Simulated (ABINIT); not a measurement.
# Beyond one shot: SnS2 (Berndtite-2T), part 3 of 3

Aim: iterate the self-energy on SnS2 (Berndtite-2T) and follow the gap from cycle to cycle.

ABINIT 10.8.3; LDA and many-body steps on it, plane waves. Known limits of the many-body steps: not at the basis limit; no spin-orbit coupling; coarse k mesh.

So far. Step 8 (evGW0, cycle 4): Against the cycle before, the gap moves by −0.004 eV. Step 11 (evGW, cycle 1): Against G0W0 in ABINIT (3×3×2 mesh, 220 bands, screening to 179.6 eV, Godby-Needs plasmon pole), the gap moves by +0.249 eV.

The database entry behind the starting cell differs from later determinations by our own check (c about 0.5 % short), so it need not match the best structure at ambient conditions.

## (13) Screening, 3×3×2 mesh, 220 bands, screening to 179.6 eV

This step: RPA screening on LDA from quasiparticle energies, plane waves, norm-conserving pseudopotentials.

Contents of run.abi:

```
acell 3*1.0 Angstrom
rprim 
  3.639000000016 -0.000000000004 0.000000000000
  -1.819500000005 3.151466444388 0.000000000000
  0.000000000000 0.000000000000 5.868000000000
ntypat 2
znucl 50 16
natom 3
typat 1 2 2
xred 
  0.000000000000 0.000000000000 0.000000000000
  0.333333333333 0.666666666667 0.250000000000
  0.666666666667 0.333333333333 0.750000000000
pp_dirpath "pseudos"
pseudos "Sn.upf, S.upf"
ecut 38
ngkpt 3 3 2
nshiftk 1
shiftk 0 0 0
kptopt 1
chksymbreak 0
istwfk *1
occopt 1
irdwfk 1
optdriver 3
nband 220
ecuteps 6.6
inclvkb 2
awtr 1
symchi 1
irdqps 1
gwcalctyp 10
nqptdm 5
qptdm 
  0.3333333333 0.0000000000 0.0000000000
  0.3333333333 0.3333333333 0.0000000000
  0.0000000000 0.0000000000 0.5000000000
  0.3333333333 0.0000000000 0.5000000000
  0.3333333333 0.3333333333 0.5000000000
indata_prefix "in"
outdata_prefix "out"
tmpdata_prefix "tmp"
```

Contents of mrgscr.stdin:

```
2
merged
q0_SCR
out_SCR
1
```

Run with:

```
$ OMP_NUM_THREADS=1 mpirun -n 4 abinit run.abi > log; mrgscr < mrgscr.stdin
```

Numbers of over 12 decimals in the logs are rounded to 6 here.

Log:

```text
.Version 10.8.3 of ABINIT. v10.8.2 released Aug 2026.

 Symmetries : space group P-3 m 1 (#164); Bravais hP (primitive hexag.)
[... echo of the input left out ...]
== DATASET  1 ==================================================================
-   mpi_nproc: 4, omp_nthreads: 1 (-1 if OMP is not activated)

--- !DatasetInfo
iteration_state: {dtset: 1, }
dimensions: {natom: 3, nkpt: 6, mband: 220, nsppol: 1, nspinor: 1, nspden: 1, mpw: 5155, }
cutoff_energies: {ecut:  38.0, pawecutdg:  -1.0, }
[...]
q-point number  1        q = ( 0.333333, 0.000000, 0.000000) [r.l.u.]
--------------------------------------------------------------------------------
[... chi0 elements left out ...]
  Average fulfillment of the sum rule on Im[epsilon] for q-point    2 :     83.88  [%]

--------------------------------------------------------------------------------
  q-point number  2        q = ( 0.333333, 0.333333, 0.000000) [r.l.u.]
--------------------------------------------------------------------------------
[... chi0 elements left out ...]
  Average fulfillment of the sum rule on Im[epsilon] for q-point    3 :     81.46  [%]

 [... 3 further q-points ...]
```

Elapsed: 29 s, on 4 MPI ranks of Arm Neoverse V2, shared host; peak memory 1.1 GiB.

This step gave:

```yaml
plasma_frequency: 26.39 eV
plane_waves_in_the_screening_matrix: 373
```

This screening reads the quasiparticle levels of the cycle before.

## (14) evGW, cycle 2

This step: evGW on LDA, plane waves, norm-conserving pseudopotentials.

Changes to run.abi since step 13:

```diff
@@ -24,12 +24,10 @@
 irdwfk 1
-optdriver 3
+optdriver 4
 nband 220
-ecuteps 6.6
-inclvkb 2
-awtr 1
-symchi 1
-irdqps 1
 gwcalctyp 10
-nqptdm 5
-qptdm 
+ecutsigx 38
+symsigma 1
+nkptgw 6
+kptgw 
+  0.0000000000 0.0000000000 0.0000000000
   0.3333333333 0.0000000000 0.0000000000
@@ -39,2 +37,13 @@
   0.3333333333 0.3333333333 0.5000000000
+bdgw 
+  12 21
+  12 21
+  12 21
+  12 21
+  12 21
+  12 21
+ecuteps 6.6
+irdscr 1
+ppmodel 1
+irdqps 1
 indata_prefix "in"
```

Run with:

```
$ OMP_NUM_THREADS=1 mpirun -n 4 abinit run.abi > log
```

Log:

```text
.Version 10.8.3 of ABINIT. v10.8.2 released Aug 2026.

 Symmetries : space group P-3 m 1 (#164); Bravais hP (primitive hexag.)
[... echo of the input left out ...]
== DATASET  1 ==================================================================
-   mpi_nproc: 4, omp_nthreads: 1 (-1 if OMP is not activated)

--- !DatasetInfo
iteration_state: {dtset: 1, }
dimensions: {natom: 3, nkpt: 6, mband: 220, nsppol: 1, nspinor: 1, nspden: 1, mpw: 5155, }
cutoff_energies: {ecut:  38.0, pawecutdg:  -1.0, }
[...]
.  kptgw no:  4; Maximum DeltaE = (   0.002  -0.009) for band index:  1
.  kptgw no:  5; Maximum DeltaE = (  -0.007  -0.000) for band index:  3
.  kptgw no:  6; Maximum DeltaE = (   0.007  -0.009) for band index:  1

== END DATASET(S) ==============================================================
================================================================================

 -outvars: echo values of variables after computation  --------
           etotal      0.0000000000E+00
            nband         220
             nkpt           6
          spgroup         164
 [... the other variables as echoed above ...]

 Calculation completed.
```

Wall time 2.6 min (4 MPI ranks); peak memory 1.3 GiB; 10 min of CPU time.

This step gave:

| Quantity | Value |
| --- | --- |
| quasiparticle gap on the mesh | 3.108 eV |
| gap of the density functional on the mesh | 1.718 eV |
| k of the valence top | 0, 0, 0 |
| k of the conduction bottom | 0.3333, 0, 0.5 |
| least direct quasiparticle gap on the computed points | 3.176 eV |

Against the cycle before, the gap moves by +0.004 eV.

## (15) Side by side

Times are wall times on 4 MPI ranks of Arm Neoverse V2, shared host, good to a factor of about two. A run's time includes the screening step that it read.

| run | mesh | bands | screening cutoff (eV) | DFT gap (eV) | gap on the mesh (eV) | direct (eV) | ε∞ used | time |
| --- | --- | --- | --- | --- | --- | --- | --- | --- |
| G0W0 | 3×3×2 | 220 | 179.6 | 1.718 | 2.855 | 2.855 | 12.77 | 59 s |
| evGW0, cycle 1 | 3×3×2 | 220 | 179.6 | 1.718 | 3.111 | 3.175 | 12.77 | 3.3 min |
| evGW0, cycle 2 | 3×3×2 | 220 | 179.6 | 1.718 | 2.909 | 2.969 | 12.77 | 3.3 min |
| evGW0, cycle 3 | 3×3×2 | 220 | 179.6 | 1.718 | 2.938 | 2.999 | 12.77 | 3.3 min |
| evGW0, cycle 4 | 3×3×2 | 220 | 179.6 | 1.718 | 2.934 | 2.995 | 12.77 | 3.3 min |
| evGW, cycle 1 | 3×3×2 | 220 | 179.6 | 1.718 | 3.104 | 3.170 | 9.98 | 3.3 min |
| evGW, cycle 2 | 3×3×2 | 220 | 179.6 | 1.718 | 3.108 | 3.176 | 9.70 | 3.3 min |

## (16) Results

```yaml
g0w0: 2.855 eV
evgw0_cycle_1: 3.111 eV
evgw0_cycle_2: 2.909 eV
evgw0_cycle_3: 2.938 eV
evgw0_cycle_4: 2.934 eV
evgw_cycle_1: 3.104 eV
evgw_cycle_2: 3.108 eV
known_limits: not at the basis limit; no spin-orbit coupling; coarse k mesh
```

Only the bands that the input lists are updated; the others, empty or deep, keep the functional's energies or take a rigid shift. The evGW loop starts from the last levels of evGW0, so its cycles and time come on top of those. evGW0 ends at 2.93 eV, +0.08 eV from G0W0, after 4 cycles that took 10 min beside the first screening; the last moved the gap by 0.004 eV. evGW ends at 3.11 eV, +0.25 eV from G0W0, after 2 cycles that took 6.7 min beside the first screening; the last moved the gap by 0.004 eV. The first cycle of evGW0 takes the full correction, without the factor Z, so it overshoots the one-shot value. Bands and cutoff are finite, so the gap is not at the basis limit. The miss can reach some tenths of an eV and take either sign; the mesh is an error of its own. A denser mesh or path gives a starting gap of 1.23 eV: the GW mesh misses a band edge, so its gaps are not the fundamental one. The 3×3×2 mesh is coarse for this cell, which bears on the long-range parts of exchange and screening. In the updated screening the q = 0 part is built from Kohn-Sham bands under a rigid shift, the other q from the quasiparticle levels. The many-body steps are scalar-relativistic: spin-orbit coupling is not in them.

[Paths, hosts, dates, memory and timing lines, banners, echoed tables and standing remarks are left out of the program output.]

[Logs are printed without paths, hosts, clocks, repeated set-up lines and the standing remarks that a program may print on its own settings, such as how far it seeks lower states.]

[Runs of the session that timed out or met a known fault of the program may be left out.]

[Hosts, paths, dates, database ids (printed as entryN), source tags and the programs' standing remarks are cut or masked in the printed files.]

[G0W0 gaps are taken among the corrected bands and points alone; a level outside them can change the order at an edge.]

[Where the unnamed code stands beside ABINIT at settings called matched, ABINIT's density can come from a denser mesh and the files from another edition; pairs whose starting gaps differed by over 0.03 eV were left out, so agreement reads better than it is.]
